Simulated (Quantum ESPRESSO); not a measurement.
# Li2O (Fm-3m): the LO frequency by hand

Wanted: the LO mode of Li2O (Fm-3m) from the TO mode and the field response.

Program: Quantum ESPRESSO 7.5. Level of theory: DFT LDA, scalar-relativistic, plane waves, GBRV ultrasoft pseudopotentials. Results are calculated unless marked as measured.

## Step 1: The relaxed structure

The structure is cubic, space group Fm-3m (No. 225). Conventional cell: a = 4.500 Å, b = 4.500 Å, c = 4.500 Å, α = 90.00°, β = 90.00°, γ = 90.00°. Nearest to Li lie 4 O at 1.95 Å. Nearest to O lie 8 Li at 1.95 Å. Farther neighbours and most contacts between anions are not listed.

As a file:

```
CELL_PARAMETERS angstrom
-2.24979 0.00000 2.24979
0.00000 2.24979 2.24979
-2.24979 2.24979 0.00000
ATOMIC_POSITIONS crystal
Li 0.75000 0.75000 0.75000
Li 0.25000 0.25000 0.25000
O 0.00000 0.00000 0.00000
```

This is the cell after its relaxation at this level of theory, not the database cell from which that began.

## Step 2: What the response run gave

A linear-response run on the relaxed cell, with the response to an electric field; only its zone-centre results are used. Cutoff 55 Ry, k mesh 8×8×8.

Output:

```text
[banners, grids, parts of the stress and lines that vanish by symmetry left out]
Program PHONON v.7.5
     Reading xml data from directory:

[...]
Exchange-correlation= PZ
                           (   1   1   0   0   0   0   0)
[...]
kinetic-energy cut-off    =      55.0000  Ry
     charge density cut-off    =     440.0000  Ry
     convergence threshold     =      1.0E-18
[...]
Exchange-correlation= PZ
                           (   1   1   0   0   0   0   0)
[...]
q = (   0.0000000   0.0000000   0.0000000 )
     49 Sym.Ops. (with q -> -q+G )
     G cutoff =  805.8172  (  23973 G-vectors)     FFT grid: ( 45, 45, 45)
     G cutoff =  402.9086  (   8393 G-vectors)  smooth grid: ( 30, 30, 30)
     number of k points=    29
[...]
Mode symmetry, O_h (m-3m)  point group:
[...]
Dielectric constant
[...]
End of electric fields calculation
          Dielectric constant in cartesian axis
          (       2.909703384       0.000000000       0.000000000 )
          (       0.000000000       2.909703384       0.000000000 )
          (       0.000000000      -0.000000000       2.909703384 )
          Effective charges (d Force / dE) in cartesian axis without acoustic sum rule applied (asr)
           atom    1  Li    Mean Z*:        0.88733
      Ex  (        0.88733        0.00000        0.00000 )
      Ey  (        0.00000        0.88733       -0.00000 )
      Ez  (        0.00000       -0.00000        0.88733 )
           atom    2  Li    Mean Z*:        0.88733
      Ex  (        0.88733        0.00000        0.00000 )
      Ey  (        0.00000        0.88733       -0.00000 )
      Ez  (        0.00000       -0.00000        0.88733 )
           atom    3  O     Mean Z*:       -1.77552
      Ex  (       -1.77552        0.00000       -0.00000 )
      Ey  (        0.00000       -1.77552       -0.00000 )
      Ez  (        0.00000        0.00000       -1.77552 )
          Effective charges Sum: Mean:       -0.00086
[...]
Effective charges (d Force / dE) in cartesian axis with asr applied:
           atom    1  Li    Mean Z*:        0.88762
[...]
atom    2  Li    Mean Z*:        0.88762
[...]
atom    3  O     Mean Z*:       -1.77524
[...]
Representation #   1 modes #   1   2   3
[...]
End of self-consistent calculation
     Convergence has been achieved
     Representation #   2 modes #   4   5   6
[...]
End of self-consistent calculation
     Convergence has been achieved
     Representation #   3 modes #   7   8   9
[...]
End of self-consistent calculation
     Convergence has been achieved
[...]
Dielectric constant in cartesian axis
          (       2.909703384       0.000000000       0.000000000 )
          (       0.000000000       2.909703384       0.000000000 )
          (       0.000000000      -0.000000000       2.909703384 )
          Effective charges (d Force / dE) in cartesian axis without acoustic sum rule applied (asr)
           atom    1  Li    Mean Z*:        0.88733
      Ex  (        0.88733        0.00000        0.00000 )
      Ey  (        0.00000        0.88733       -0.00000 )
      Ez  (        0.00000       -0.00000        0.88733 )
           atom    2  Li    Mean Z*:        0.88733
      Ex  (        0.88733        0.00000        0.00000 )
      Ey  (        0.00000        0.88733       -0.00000 )
      Ez  (        0.00000       -0.00000        0.88733 )
           atom    3  O     Mean Z*:       -1.77552
      Ex  (       -1.77552        0.00000       -0.00000 )
      Ey  (        0.00000       -1.77552       -0.00000 )
      Ez  (        0.00000        0.00000       -1.77552 )
          Effective charges Sum: Mean:       -0.00086
[...]
Effective charges (d Force / dE) in cartesian axis with asr applied:
           atom    1  Li    Mean Z*:        0.88762
[...]
atom    2  Li    Mean Z*:        0.88762
[...]
atom    3  O     Mean Z*:       -1.77524
[...]
q = (    0.000000000   0.000000000   0.000000000 )
[...]
freq (    1) =      -0.535613 [THz] =     -17.866136 [cm-1]
     freq (    2) =      -0.535613 [THz] =     -17.866136 [cm-1]
     freq (    3) =      -0.535613 [THz] =     -17.866136 [cm-1]
     freq (    4) =      14.383464 [THz] =     479.780712 [cm-1]
     freq (    5) =      14.383464 [THz] =     479.780712 [cm-1]
     freq (    6) =      14.383464 [THz] =     479.780712 [cm-1]
     freq (    7) =      16.813554 [THz] =     560.839791 [cm-1]
     freq (    8) =      16.813554 [THz] =     560.839791 [cm-1]
     freq (    9) =      16.813554 [THz] =     560.839791 [cm-1]
[...]
Mode symmetry, O_h (m-3m)  point group:
     freq (   1-   3) =        -17.9  [cm-1]   --> T_1u G_15  G_4- I
     freq (   4-   6) =        479.8  [cm-1]   --> T_1u G_15  G_4- I
     freq (   7-   9) =        560.8  [cm-1]   --> T_2g G_25' G_5+ R

   JOB DONE.
```

| quantity | value |
| --- | --- |
| cell volume Ω (Å³) | 22.775 |
| mass of Li (u) | 6.940 |
| mass of O (u) | 15.999 |
| Born charge of Li, raw (e) | 0.887 |
| Born charge of O, raw (e) | -1.776 |
| ε∞ | 2.910 |
| ω(TO) after the sum rule (cm⁻¹) | 480.1 |

## Step 3: The calculation

The charges must sum to zero over the cell; taking off their mean, 0.000 e, leaves Z* = -1.775 e on O. In the polar mode O moves against the two Li, so the reduced mass is μ = 16.00 × 13.88 / 29.88 = 7.432 u.

A longitudinal wave builds up a field that adds to the restoring force: ω(LO)² = ω(TO)² + 4π Z*² / (μ Ω ε∞), in Hartree atomic units. With μ = 13548 electron masses and Ω = 153.69 bohr³ the second term is 6.5362e-06 Ha², or 314842 cm⁻² (1 Ha = 219474.6 cm⁻¹).

So ω(LO) = √(230534 + 314842) = 738.5 cm⁻¹, and by the Lyddane-Sachs-Teller relation ε₀ = ε∞ (ω(LO)/ω(TO))² = 6.88.

## Step 4: Check against the program

The analysis program adds the same non-analytic term to the full matrix, here for q along (1 0 0).

Output:

```text
[banners, grids, parts of the stress and lines that vanish by symmetry left out]
[banner, memory and clock lines left out]
Program DYNMAT v.7.5

     Reading Dynamical Matrix from file g.dyn
     ...Force constants read
     ...epsilon and Z* read

     Polarizability (A^3 units)
     multiply by 0.611035 for Clausius-Mossotti correction
         3.461106    0.000000    0.000000
         0.000000    3.461106   -0.000000
         0.000000    0.000000    3.461106

     IR activities are in (D/A)^2/amu units

# mode   [cm-1]    [THz]      IR
    1     -0.00   -0.0000    0.0000
    2     -0.00   -0.0000    0.0000
[...]
8    561.30   16.8274    0.0000
    9    738.51   22.1398    9.7828

[end of the log left out, with the tail of the file of modes that dynmat.x writes under the same name]
```

ε₀ comes from the program's run without a direction of q.

| quantity | by hand | program |
| --- | --- | --- |
| ω(LO) (cm⁻¹) | 738.5 | 738.5 |
| ε₀ | 6.88 | 6.88 |

## Step 5: What came out

```
TO mode                    : 480.1 cm⁻¹
LO mode                    : 738.5 cm⁻¹
static dielectric constant : 6.884
```

In words: The LO mode of Li2O (Fm-3m) lies at 739 cm⁻¹, 258 cm⁻¹ above the TO mode; the formula meets the program within 0.1 cm⁻¹, as it must for a cubic crystal with one polar mode. ω(LO)² − ω(TO)² goes with Z*²/ε∞: an error of 5 % in ε∞ would move the LO mode by 10.2 cm⁻¹, and semilocal functionals tend to overestimate ε∞. The acoustic modes of the response miss zero by 18 cm⁻¹, a numerical error that can touch the optical modes as well. These are harmonic values at zero temperature, at the volume of this functional, for the structure held cubic; stability elsewhere in the zone is no part of this calculation.

Wall times in the study that this comes from, which may hold more runs than are used here (LDA, Li2O, 3 atoms, k-mesh 8×8×8, cutoff 55 Ry), on shared hosts:

| program | run | hardware | runs | wall time |
| --- | --- | --- | --- | --- |
| Quantum ESPRESSO's pw.x | SCF | 4 MPI ranks of Intel Xeon at 2.60GHz (Ice Lake) | 1 | 3.2 s |
| Quantum ESPRESSO's ph.x | phonons by linear response | 4 MPI ranks of Intel Xeon at 2.60GHz (Ice Lake) | 1 | 38 s |
| Quantum ESPRESSO's dynmat.x | zone-centre modes, IR and Raman | 1 thread of Intel Xeon at 2.60GHz (Ice Lake) | 2 | 0.6 to 0.61 s each |

Each time is that of one step. Some steps read the files of earlier runs, which need not all be listed here.

[Host names and launcher messages were left out of these logs when they were recorded.]

[Logs are printed without paths, hosts, clocks, repeated set-up lines and the standing remarks that a program may print on its own settings, such as how far it seeks lower states.]

[Hosts, paths, dates, database ids (printed as entryN), source tags and the programs' standing remarks are cut or masked in the printed files.]
